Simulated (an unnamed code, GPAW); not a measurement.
**Energy-loss spectra of MgBr2 (model structure) at finite momentum**

What would EELS show for MgBr2 (model structure) at finite q? The structure is a model built here, which may or may not match a known phase. The cell is first relaxed with the unnamed code.

Method: DFT, PBE, plane-wave PAW (GPAW data sets), scalar-relativistic, RPA, finite momentum transfer, in GPAW 26.7.0.

Report form: the programs' logs are mostly left out.

**1. Starting point**

The cell holds 3 atoms: 2 Br and 1 Mg. Its edges and angles: a = 3.893 Å, b = 3.893 Å, c = 29.846 Å, α = 90.0°, β = 90.0°, γ = 60.0°. All Mn replaced by Mg in a single layer of MnBr2. Vacuum lies along c. The height across the vacuum is the one that the program set for its solve, not the one typed.

**2. Relaxation**

Spectra hang on bond lengths, so the cell is first brought to its minimum.

This step: DFT, PBE, plane-wave PAW, default files, scalar-relativistic, relaxation (unnamed code).

File input.yaml:

```yaml
crystal:
  lattice:
    - [3.8929017874, 2.9e-09, 0.0]
    - [1.9464508912, 3.3713518437, 0.0]
    - [0.0, 0.0, 19.00877751]
  atoms:
    - { symbol: Br, position: [0.6666666667, 0.6666666667, 0.42048234] }
    - { symbol: Br, position: [0.3333333333, 0.3333333333, 0.57951766] }
    - { symbol: Mg, position: [0.0, 0.0, 0.5] }
  periodic: [true, true, false]
kpoints:
  mp_grid: { grid: [7, 7, 1] }
scf:
  occupations: { method: fermi_dirac, width: 0.05 }
hamiltonian:
  xc: pbe
output:
  forces: true
  stress: true
  write_density: true
  write_potential: true
  elf: true
  volumetric_format: npy
relax:
  f_tol: 0.02
  max_steps: 50
  cell: {}
```

On the command line:

```
> dft run input.yaml --threads 1 --pin off --max-ram 4096MiB --backend cpu --events-out ev --progress --plain --runs-dir out
```

Elapsed: 14 s, on 1 thread of Arm Neoverse V2, shared host; peak memory 0.47 GiB.

With the open boundary the program solves in a cell lengthened to 29.8 Å along the normal; volumes below are of that cell.

The steps of the relaxation:

| step | energy less that of the first step (eV) | largest force component (eV/Å) | volume (Å³) |
| --- | --- | --- | --- |
| 1 | 0.0000 | 0.0451 | 391.71 |
| 2 | -0.0002 | 0.0395 | 391.10 |
| 3 | -0.0006 | 0.0020 | 390.54 |
| 4 | -0.0006 | 0.0020 | 389.96 |
| 5* | -0.0006 | 0.0020 | 389.96 |

Relaxation steps marked * repeat the geometry before them on a plane-wave basis chosen anew for their cell, so energy and pressure can jump there.

The run keeps the 12 symmetry operations that it works with, so distortions that break them were not tested.

| cell as run | before | after | change |
| --- | --- | --- | --- |
| a (Å) | 3.893 | 3.884 | -0.2 % |
| b (Å) | 3.893 | 3.884 | -0.2 % |

The relaxed structure:

```cif
data_structure
_symmetry_space_group_name_H-M 'P 1'
_symmetry_Int_Tables_number 1
_cell_length_a 3.8842
_cell_length_b 3.8842
_cell_length_c 29.8461
_cell_angle_alpha 90.000
_cell_angle_beta 90.000
_cell_angle_gamma 60.000
_cell_volume 389.96
loop_
_atom_site_label
_atom_site_type_symbol
_atom_site_fract_x
_atom_site_fract_y
_atom_site_fract_z
_atom_site_occupancy
Br1 Br 0.66667 0.66667 0.26796 1
Br2 Br 0.33333 0.33333 0.36894 1
Mg3 Mg 0.00000 0.00000 0.31845 1
```

The relaxation ends with a largest force component of 0.0020 eV/Å.

**3. Ground state**

The self-consistent density comes first; it also tells whether there is a gap, which decides the occupations and the need for a Drude term.

This step: DFT, PBE, plane-wave PAW (GPAW data sets), scalar-relativistic, ground state (GPAW 26.7.0).

The cell differs from the one that the last finished run ended in (c 29.846 → 19.009 Å).

File gs.py:

```python
from ase import Atoms
from ase.dft.bandgap import bandgap
from gpaw import GPAW, PW, FermiDirac

atoms = Atoms(['Br', 'Br', 'Mg'],
              cell=[[3.884186754614, 0.000000002893, 0.000000000000],
                    [1.942093374801, 3.363804403985, 0.000000000000],
                    [0.000000000000, 0.000000000000, 19.008777510000]],
              scaled_positions=[[0.666666666667, 0.666666666667, 0.420724038500],
                                [0.333333333333, 0.333333333333, 0.579275961500],
                                [1.000000000000, 0.000000000000, 0.500000000000]],
              pbc=[True, True, False])
atoms.calc = GPAW(mode=PW(500), xc='PBE', kpts={'size': (7, 7, 1), 'gamma': True},
                  occupations=FermiDirac(0.05), maxiter=150, txt='gs.txt')
print('energy (eV)', atoms.get_potential_energy())
print('Fermi level (eV)', atoms.calc.get_fermi_level())
print('valence electrons', atoms.calc.get_number_of_electrons())
print('gap (eV)', bandgap(atoms.calc, output=None)[0])
print('direct gap (eV)', bandgap(atoms.calc, direct=True, output=None)[0])
atoms.calc.write('gs.gpw')
```

On the command line:

```
> OMP_NUM_THREADS=1 python gs.py
```

This step gave:

| Item | Value |
| --- | --- |
| energy | -9.381 eV |
| Fermi energy | -2.241 eV |
| gap on the k-mesh | 4.774 eV |
| direct gap on the mesh | 4.774 eV |
| electrons | 24 |

There is a gap, 4.77 eV on this mesh (points off the mesh can give less).

**4. Bands for the response**

At the fixed density, many empty bands are solved on the mesh of the response, since the spectrum sums over them.

This step: DFT, PBE, plane-wave PAW (GPAW data sets), scalar-relativistic, bands at fixed density (GPAW 26.7.0).

File nscf.py:

```python
from ase.dft.bandgap import bandgap
from gpaw import GPAW, FermiDirac

calc = GPAW('gs.gpw').fixed_density(kpts={'size': (24, 24, 1), 'gamma': True}, nbands=58, convergence={'bands': 52},
                                    occupations=FermiDirac(0.001), txt='nscf.txt')
print('gap (eV)', bandgap(calc, output=None)[0])
print('direct gap (eV)', bandgap(calc, direct=True, output=None)[0])
print('top band over the Fermi level (eV)', min(calc.get_eigenvalues(kpt=k)[51] for k in range(len(calc.get_ibz_k_points()))) - calc.get_fermi_level())
calc.write('full.gpw', mode='all')
```

On the command line:

```
> OMP_NUM_THREADS=1 python nscf.py
```

**5. Loss at finite momentum**

At finite momentum transfer the loss function −Im 1/ε shows plasmons and single-particle transitions.

This step: DFT, PBE, plane-wave PAW (GPAW data sets), scalar-relativistic, RPA, finite momentum transfer (GPAW 26.7.0).

File eels.py:

```python
import numpy as np
from gpaw.response.df import DielectricFunction

df = DielectricFunction('full.gpw', frequencies={'type': 'nonlinear', 'domega0': 0.03, 'omega2': 8},
                        ecut=50,
                        eta=0.1,
                        nbands=52,
                        truncation='2D',
                        txt='df.txt')
for i, q_c in enumerate([[0.0000000000, 0.0833333333, 0.0000000000], [0.0000000000, 0.1666666667, 0.0000000000], [0.0000000000, 0.3333333333, 0.0000000000], [0.0000000000, 0.5000000000, 0.0000000000], [0.0000000000, 0.7500000000, 0.0000000000], [0.0000000000, 1.0000000000, 0.0000000000]]):
    df.get_eels_spectrum(xc='RPA', q_c=np.array(q_c), filename=f'eels_{i}.csv')
```

On the command line:

```
> OMP_NUM_THREADS=1 python eels.py
```

This step gave:

* centre of weight of the strongest loss peak in the window: 12.52 eV

The loss function −Im 1/ε(q,E) has structure finer than the step of the table below, so its rows give means over 1 eV, whole bins alone (the curve runs from 0 to 17.7 eV). Peaks (eV: height): q = 0.16 Å⁻¹ 11.0: 0.824, 11.9: 0.834, 13.9: 0.829; q = 0.31 Å⁻¹ 12.3: 0.524, 14.3: 0.691; q = 0.62 Å⁻¹ 8.7: 0.171, 14.8: 0.405; q = 0.93 Å⁻¹ 12.4: 0.214, 16.0: 0.243; q = 1.40 Å⁻¹ 12.6: 0.146, 14.0: 0.136, 16.2: 0.139.

The momentum lies along (0.00, 1.00, 0.00); shown as far as the bands summed reach, 18 eV; for a sheet the height is as the program scales it. Table of loss function −Im 1/ε(q,E) by energy loss; means over each step:

| energy loss (eV) | q = 0.16 Å⁻¹ | q = 0.31 Å⁻¹ | q = 0.62 Å⁻¹ | q = 0.93 Å⁻¹ | q = 1.40 Å⁻¹ |
| --- | --- | --- | --- | --- | --- |
| 1 | 7.1e-4 | 4.3e-4 | 2.5e-4 | 1.7e-4 | 1.2e-4 |
| 2 | 0.00156 | 9.3e-4 | 5.2e-4 | 3.6e-4 | 2.5e-4 |
| 3 | 0.00282 | 0.00162 | 8.8e-4 | 6.0e-4 | 4.2e-4 |
| 4 | 0.00582 | 0.00291 | 0.00142 | 9.6e-4 | 6.9e-4 |
| 5 | 0.0539 | 0.0181 | 0.00298 | 0.00235 | 0.00213 |
| 6 | 0.0865 | 0.0546 | 0.0233 | 0.0125 | 0.00976 |
| 7 | 0.214 | 0.0889 | 0.0525 | 0.0320 | 0.0211 |
| 8 | 0.416 | 0.221 | 0.0887 | 0.0546 | 0.0359 |
| 9 | 0.416 | 0.235 | 0.144 | 0.0879 | 0.0555 |
| 10 | 0.466 | 0.257 | 0.127 | 0.0897 | 0.0704 |
| 11 | 0.760 | 0.395 | 0.188 | 0.130 | 0.102 |
| 12 | 0.776 | 0.486 | 0.261 | 0.175 | 0.129 |
| 13 | 0.658 | 0.477 | 0.266 | 0.202 | 0.129 |
| 14 | 0.767 | 0.625 | 0.347 | 0.198 | 0.126 |
| 15 | 0.501 | 0.554 | 0.381 | 0.230 | 0.113 |
| 16 | 0.407 | 0.453 | 0.361 | 0.236 | 0.131 |
| 17 | 0.315 | 0.362 | 0.301 | 0.195 | 0.130 |

**6. What came out**

```
centre of weight of the strongest loss peak in the window (loss at finite momentum, q = 0.16 per Å) : 12.5 eV
```

At q = 0.16 Å⁻¹ the loss function has distinct maxima near 9.4 eV, 11.0 eV, 11.9 eV and 13.8 eV. Heights and fine structure depend on the k-mesh and the broadening typed. The window ends at 18 eV, and stronger loss can lie above it. Excitons are missing, and the PBE gap sets the onset of loss too low as a rule.

[Machine, clock and banner lines and Python warnings are left out of the logs.]

[Logs are printed without paths, hosts, clocks, repeated set-up lines and the standing remarks that a program may print on its own settings, such as how far it seeks lower states.]

[Hosts, paths, dates, database ids (printed as entryN), source tags and the programs' standing remarks are cut or masked in the printed files.]
